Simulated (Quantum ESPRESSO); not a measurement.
**MnSe: cost and accuracy of the k mesh**

Aim: see how far moments and order energies of MnSe move with the k mesh, and what each rung costs.

Method: PBE; plane waves with GBRV 1.5 PBE potentials, no spin-orbit coupling (settings of the first rung), in Quantum ESPRESSO 7.5.

Report form: the programs' logs are mostly left out.

The database entry behind the starting cell is an old determination (1938), so it need not match the best structure at ambient conditions.

### 1. Starting point

It takes space group F-43m (No. 216, cubic). The conventional cell has a = 5.820 Å, b = 5.820 Å, c = 5.820 Å, α = 90.00°, β = 90.00°, γ = 90.00°. Nearest to Mn lie 4 Se at 2.52 Å. Nearest to Se lie 4 Mn at 2.52 Å. Farther neighbours and most contacts between anions are not listed.

The cell comes from the Crystallography Open Database.

### 2. Rung 1, start ferro +

Contents of pw.in:

```
&CONTROL
  calculation = 'scf'
  prefix = 'pwscf'
  outdir = './tmp'
  pseudo_dir = './pseudo'
  disk_io = 'nowf'
  tprnfor = .true.
  tstress = .true.
/
&SYSTEM
  ibrav = 0
  nat = 2
  ntyp = 2
  ecutwfc = 40
  ecutrho = 280
  nbnd = 19
  occupations = 'smearing'
  smearing = 'fd'
  degauss = 0.00734986
  nspin = 2
  starting_magnetization(1) = 0.3
  starting_magnetization(2) = 0
/
&ELECTRONS
  conv_thr = 4d-09
  electron_maxstep = 150
  mixing_beta = 0.3
/
ATOMIC_SPECIES
Mn     54.9380 mn_pbe_v1.5.uspp.F.UPF
Se     78.9710 se_pbe_v1.uspp.F.UPF
CELL_PARAMETERS angstrom
   0.0000000000    2.9100000000    2.9100000000
   2.9100000000    0.0000000000    2.9100000000
   2.9100000000    2.9100000000    0.0000000000
ATOMIC_POSITIONS crystal
Mn      0.0000000000    0.0000000000    0.0000000000
Se      0.2500000000    0.2500000000    0.2500000000
K_POINTS automatic
2 2 2 0 0 0
```

The run is started by

```
> OMP_NUM_THREADS=1 mpirun -n 2 pw.x -in pw.in > pw.out
```

The job ended after 4 s (2 MPI ranks of AMD EPYC 9B45 (Zen 5), shared host; peak memory 0.13 GiB; 7.5 s of CPU time).

Spin moment in the atom's sphere by atom:

| atom | spin moment in the atom's sphere (μB) |
| --- | --- |
| Mn1 | 3.84 |
| Se2 | 0.04 |

Numbers from this step:

```yaml
magnetization: 4.271 μB
final_state: ferromagnetic
```

### 3. Rung 1, start antiferro q=(0,0,1/2) +-

The wavevector q is in fractions of the reciprocal vectors of the crystal's primitive cell, as the cells of these inputs are built from it; moments change sign between cells as cos(2π q·R).

Contents of pw.in:

```
&CONTROL
  calculation = 'scf'
  prefix = 'pwscf'
  outdir = './tmp'
  pseudo_dir = './pseudo'
  disk_io = 'nowf'
  tprnfor = .true.
  tstress = .true.
/
&SYSTEM
  ibrav = 0
  nat = 4
  ntyp = 3
  ecutwfc = 40
  ecutrho = 280
  nbnd = 30
  occupations = 'smearing'
  smearing = 'fd'
  degauss = 0.00734986
  nspin = 2
  starting_magnetization(1) = 0.3
  starting_magnetization(2) = -0.3
  starting_magnetization(3) = 0
/
&ELECTRONS
  conv_thr = 8d-09
  electron_maxstep = 150
  mixing_beta = 0.3
/
ATOMIC_SPECIES
Mn1    54.9380 mn_pbe_v1.5.uspp.F.UPF
Mn2    54.9380 mn_pbe_v1.5.uspp.F.UPF
Se     78.9710 se_pbe_v1.uspp.F.UPF
CELL_PARAMETERS angstrom
   0.0000000000    2.9100000000    2.9100000000
   2.9100000000    0.0000000000    2.9100000000
   5.8200000000    5.8200000000    0.0000000000
ATOMIC_POSITIONS crystal
Mn1     0.0000000000    0.0000000000    0.0000000000
Mn2     0.0000000000    0.0000000000    0.5000000000
Se      0.2500000000    0.2500000000    0.1250000000
Se      0.2500000000    0.2500000000    0.6250000000
K_POINTS automatic
2 2 1 0 0 0
```

Elapsed: 9.8 s, on 2 MPI ranks; peak memory 0.32 GiB.

Spin moment in the atom's sphere by atom:

| atom | spin moment in the atom's sphere (μB) |
| --- | --- |
| Mn1 | 3.93 |
| Mn2 | -3.93 |
| Se3 | 0.06 |
| Se4 | -0.06 |

Numbers from this step:

```
magnetization : 0 μB
final state   : antiferromagnetic
```

### 4. Rung 2, start ferro +

Contents of pw.in:

```
&CONTROL
  calculation = 'scf'
  prefix = 'pwscf'
  outdir = './tmp'
  pseudo_dir = './pseudo'
  disk_io = 'nowf'
  tprnfor = .true.
  tstress = .true.
/
&SYSTEM
  ibrav = 0
  nat = 2
  ntyp = 2
  ecutwfc = 40
  ecutrho = 280
  nbnd = 19
  occupations = 'smearing'
  smearing = 'fd'
  degauss = 0.00734986
  nspin = 2
  starting_magnetization(1) = 0.3
  starting_magnetization(2) = 0
/
&ELECTRONS
  conv_thr = 4d-09
  electron_maxstep = 150
  mixing_beta = 0.3
/
ATOMIC_SPECIES
Mn     54.9380 mn_pbe_v1.5.uspp.F.UPF
Se     78.9710 se_pbe_v1.uspp.F.UPF
CELL_PARAMETERS angstrom
   0.0000000000    2.9100000000    2.9100000000
   2.9100000000    0.0000000000    2.9100000000
   2.9100000000    2.9100000000    0.0000000000
ATOMIC_POSITIONS crystal
Mn      0.0000000000    0.0000000000    0.0000000000
Se      0.2500000000    0.2500000000    0.2500000000
K_POINTS automatic
4 4 4 0 0 0
```

The run is started by

```
> OMP_NUM_THREADS=1 mpirun -n 2 pw.x -nk 2 -in pw.in > pw.out
```

The job ended after 5.3 s (2 MPI ranks; peak memory 0.16 GiB).

This step gave:

| Item | Value |
| --- | --- |
| magnetization | 4.847 μB |
| final state | ferromagnetic |
| largest moment | 4.18 μB |

### 5. Rung 2, start antiferro q=(0,0,1/2) +-

Contents of pw.in:

```
&CONTROL
  calculation = 'scf'
  prefix = 'pwscf'
  outdir = './tmp'
  pseudo_dir = './pseudo'
  disk_io = 'nowf'
  tprnfor = .true.
  tstress = .true.
/
&SYSTEM
  ibrav = 0
  nat = 4
  ntyp = 3
  ecutwfc = 40
  ecutrho = 280
  nbnd = 30
  occupations = 'smearing'
  smearing = 'fd'
  degauss = 0.00734986
  nspin = 2
  starting_magnetization(1) = 0.3
  starting_magnetization(2) = -0.3
  starting_magnetization(3) = 0
/
&ELECTRONS
  conv_thr = 8d-09
  electron_maxstep = 150
  mixing_beta = 0.3
/
ATOMIC_SPECIES
Mn1    54.9380 mn_pbe_v1.5.uspp.F.UPF
Mn2    54.9380 mn_pbe_v1.5.uspp.F.UPF
Se     78.9710 se_pbe_v1.uspp.F.UPF
CELL_PARAMETERS angstrom
   0.0000000000    2.9100000000    2.9100000000
   2.9100000000    0.0000000000    2.9100000000
   5.8200000000    5.8200000000    0.0000000000
ATOMIC_POSITIONS crystal
Mn1     0.0000000000    0.0000000000    0.0000000000
Mn2     0.0000000000    0.0000000000    0.5000000000
Se      0.2500000000    0.2500000000    0.1250000000
Se      0.2500000000    0.2500000000    0.6250000000
K_POINTS automatic
4 4 2 0 0 0
```

Elapsed: 15 s, on 2 MPI ranks; peak memory 0.31 GiB.

Numbers from this step:

| Item | Value |
| --- | --- |
| magnetization | 0 μB |
| final state | antiferromagnetic |
| largest moment | 4.072 μB |

### 6. Rung 4, start ferro +

Contents of pw.in:

```
&CONTROL
  calculation = 'scf'
  prefix = 'pwscf'
  outdir = './tmp'
  pseudo_dir = './pseudo'
  disk_io = 'nowf'
  tprnfor = .true.
  tstress = .true.
/
&SYSTEM
  ibrav = 0
  nat = 2
  ntyp = 2
  ecutwfc = 40
  ecutrho = 280
  nbnd = 19
  occupations = 'smearing'
  smearing = 'fd'
  degauss = 0.00734986
  nspin = 2
  starting_magnetization(1) = 0.3
  starting_magnetization(2) = 0
/
&ELECTRONS
  conv_thr = 4d-09
  electron_maxstep = 150
  mixing_beta = 0.3
/
ATOMIC_SPECIES
Mn     54.9380 mn_pbe_v1.5.uspp.F.UPF
Se     78.9710 se_pbe_v1.uspp.F.UPF
CELL_PARAMETERS angstrom
   0.0000000000    2.9100000000    2.9100000000
   2.9100000000    0.0000000000    2.9100000000
   2.9100000000    2.9100000000    0.0000000000
ATOMIC_POSITIONS crystal
Mn      0.0000000000    0.0000000000    0.0000000000
Se      0.2500000000    0.2500000000    0.2500000000
K_POINTS automatic
6 6 6 0 0 0
```

Run time: 6.6 s. Hardware: 2 MPI ranks; peak memory 0.18 GiB; 13 s of CPU time.

Numbers from this step:

* magnetization: 4.845 μB
* final state: ferromagnetic
* largest moment: 4.180 μB

### 7. Rung 4, start antiferro q=(0,0,1/2) +-

Contents of pw.in:

```
&CONTROL
  calculation = 'scf'
  prefix = 'pwscf'
  outdir = './tmp'
  pseudo_dir = './pseudo'
  disk_io = 'nowf'
  tprnfor = .true.
  tstress = .true.
/
&SYSTEM
  ibrav = 0
  nat = 4
  ntyp = 3
  ecutwfc = 40
  ecutrho = 280
  nbnd = 30
  occupations = 'smearing'
  smearing = 'fd'
  degauss = 0.00734986
  nspin = 2
  starting_magnetization(1) = 0.3
  starting_magnetization(2) = -0.3
  starting_magnetization(3) = 0
/
&ELECTRONS
  conv_thr = 8d-09
  electron_maxstep = 150
  mixing_beta = 0.3
/
ATOMIC_SPECIES
Mn1    54.9380 mn_pbe_v1.5.uspp.F.UPF
Mn2    54.9380 mn_pbe_v1.5.uspp.F.UPF
Se     78.9710 se_pbe_v1.uspp.F.UPF
CELL_PARAMETERS angstrom
   0.0000000000    2.9100000000    2.9100000000
   2.9100000000    0.0000000000    2.9100000000
   5.8200000000    5.8200000000    0.0000000000
ATOMIC_POSITIONS crystal
Mn1     0.0000000000    0.0000000000    0.0000000000
Mn2     0.0000000000    0.0000000000    0.5000000000
Se      0.2500000000    0.2500000000    0.1250000000
Se      0.2500000000    0.2500000000    0.6250000000
K_POINTS automatic
6 6 3 0 0 0
```

The job ended after 23 s (2 MPI ranks; peak memory 0.33 GiB).

Read from the output:

* magnetization: 0 μB
* final state: antiferromagnetic
* largest moment: 4.081 μB

### 8. Rung 5, start ferro +

Contents of pw.in:

```
&CONTROL
  calculation = 'scf'
  prefix = 'pwscf'
  outdir = './tmp'
  pseudo_dir = './pseudo'
  disk_io = 'nowf'
  tprnfor = .true.
  tstress = .true.
/
&SYSTEM
  ibrav = 0
  nat = 2
  ntyp = 2
  ecutwfc = 40
  ecutrho = 280
  nbnd = 19
  occupations = 'smearing'
  smearing = 'fd'
  degauss = 0.00734986
  nspin = 2
  starting_magnetization(1) = 0.3
  starting_magnetization(2) = 0
/
&ELECTRONS
  conv_thr = 4d-09
  electron_maxstep = 150
  mixing_beta = 0.3
/
ATOMIC_SPECIES
Mn     54.9380 mn_pbe_v1.5.uspp.F.UPF
Se     78.9710 se_pbe_v1.uspp.F.UPF
CELL_PARAMETERS angstrom
   0.0000000000    2.9100000000    2.9100000000
   2.9100000000    0.0000000000    2.9100000000
   2.9100000000    2.9100000000    0.0000000000
ATOMIC_POSITIONS crystal
Mn      0.0000000000    0.0000000000    0.0000000000
Se      0.2500000000    0.2500000000    0.2500000000
K_POINTS automatic
8 8 8 0 0 0
```

Elapsed: 9 s, on 2 MPI ranks; peak memory 0.24 GiB; 18 s of CPU time.

Numbers from this step:

```yaml
magnetization: 4.868 μB
final_state: ferromagnetic
largest_moment: 4.192 μB
```

### 9. Rung 5, start antiferro q=(0,0,1/2) +-

Contents of pw.in:

```
&CONTROL
  calculation = 'scf'
  prefix = 'pwscf'
  outdir = './tmp'
  pseudo_dir = './pseudo'
  disk_io = 'nowf'
  tprnfor = .true.
  tstress = .true.
/
&SYSTEM
  ibrav = 0
  nat = 4
  ntyp = 3
  ecutwfc = 40
  ecutrho = 280
  nbnd = 30
  occupations = 'smearing'
  smearing = 'fd'
  degauss = 0.00734986
  nspin = 2
  starting_magnetization(1) = 0.3
  starting_magnetization(2) = -0.3
  starting_magnetization(3) = 0
/
&ELECTRONS
  conv_thr = 8d-09
  electron_maxstep = 150
  mixing_beta = 0.3
/
ATOMIC_SPECIES
Mn1    54.9380 mn_pbe_v1.5.uspp.F.UPF
Mn2    54.9380 mn_pbe_v1.5.uspp.F.UPF
Se     78.9710 se_pbe_v1.uspp.F.UPF
CELL_PARAMETERS angstrom
   0.0000000000    2.9100000000    2.9100000000
   2.9100000000    0.0000000000    2.9100000000
   5.8200000000    5.8200000000    0.0000000000
ATOMIC_POSITIONS crystal
Mn1     0.0000000000    0.0000000000    0.0000000000
Mn2     0.0000000000    0.0000000000    0.5000000000
Se      0.2500000000    0.2500000000    0.1250000000
Se      0.2500000000    0.2500000000    0.6250000000
K_POINTS automatic
8 8 4 0 0 0
```

Run time: 39 s. Hardware: 2 MPI ranks; peak memory 0.44 GiB.

Numbers from this step:

- magnetization: 0 μB
- final state: antiferromagnetic
- largest moment: 4.082 μB

### 10. A faulty input

One input was spoiled on purpose, to see how the program answers.

Contents of pw.in:

```
&CONTROL
  calculation = 'scf'
  prefix = 'pwscf'
  outdir = './tmp'
  pseudo_dir = './pseudo'
  disk_io = 'nowf'
  tprnfor = .true.
  tstress = .true.
/
&SYSTEM
  ibrav = 0
  nat = 2
  ntyp = 2
  ecutwfc = 40
  ecutrho = 280
  nbnd = 19
  occupations = 'smearing'
  smearing = 'fd'
  degauss = 0.00734986
  nspin = 2
  starting_magnetization(1) = 0.3
  starting_magnetization(2) = 0
/
&ELECTRONS
  conv_thr = 4d-09
  electron_maxstep = 60
  mixing_beta = 0.3
/
ATOMIC_SPECIES
Mn     54.9380 missing.upf
Se     78.9710 se_pbe_v1.uspp.F.UPF
CELL_PARAMETERS angstrom
   0.0000000000    2.9100000000    2.9100000000
   2.9100000000    0.0000000000    2.9100000000
   2.9100000000    2.9100000000    0.0000000000
ATOMIC_POSITIONS crystal
Mn      0.0000000000    0.0000000000    0.0000000000
Se      0.2500000000    0.2500000000    0.2500000000
K_POINTS automatic
8 8 8 0 0 0
```

Wall time 0.57 s (2 MPI ranks); peak memory 0.05 GiB.

The input was rejected at the start.

The program's message: “readpp (1): file ./pseudo/missing.upf not found”

The fault put into the input: a potential file that isn't there.

### 11. The rungs together

Ladder, by row:

| rung | mesh | state from the first start | state from the second start | second less first (meV a seeded atom) | moment, first (μB) | moment, second (μB) | CPU time (s) |
| --- | --- | --- | --- | --- | --- | --- | --- |
| 1 | 2x2x2 | ferromagnetic | antiferromagnetic | -165.2 | 3.836 | 3.927 | 26.87 |
| 2 | 4x4x4 | ferromagnetic | antiferromagnetic | -193.2 | 4.18 | 4.072 | 40.77 |
| 4 | 6x6x6 | ferromagnetic | antiferromagnetic | -184.5 | 4.18 | 4.081 | 57.93 |
| 5 | 8x8x8 | ferromagnetic | antiferromagnetic | -184.7 | 4.192 | 4.082 | 95.82 |

### 12. Results

| Property | Result |
| --- | --- |
| range of the largest moment, first start | 3.84 to 4.19 μB; second start 3.93 to 4.08 μB |
| range of CPU time | 27 s to 96 s |
| range of the energy difference | -193 to -165 meV a seeded atom |
| first rung that agrees with the last (margins below) | 2 |

What this shows: From rung 2 on the states are those of the last rung, the moments stay within 0.05 μB of it and the difference within 9.2 meV; rung 2 took 43 % of its CPU time. Energies are free energies at an electronic temperature of 1160 K, which lowers moments and differences where the moments are itinerant.

[Logs and program files are shortened in this print: banners, set-up blocks, solver, clock and traceback lines can be left out without a mark of their own.]

[Logs are printed without paths, hosts, clocks, repeated set-up lines and the standing remarks that a program may print on its own settings, such as how far it seeks lower states.]

[Hosts, paths, dates, database ids (printed as entryN), source tags and the programs' standing remarks are cut or masked in the printed files.]

[Where a cell is said to come from a database of computed structures, the database is the Materials Project.]
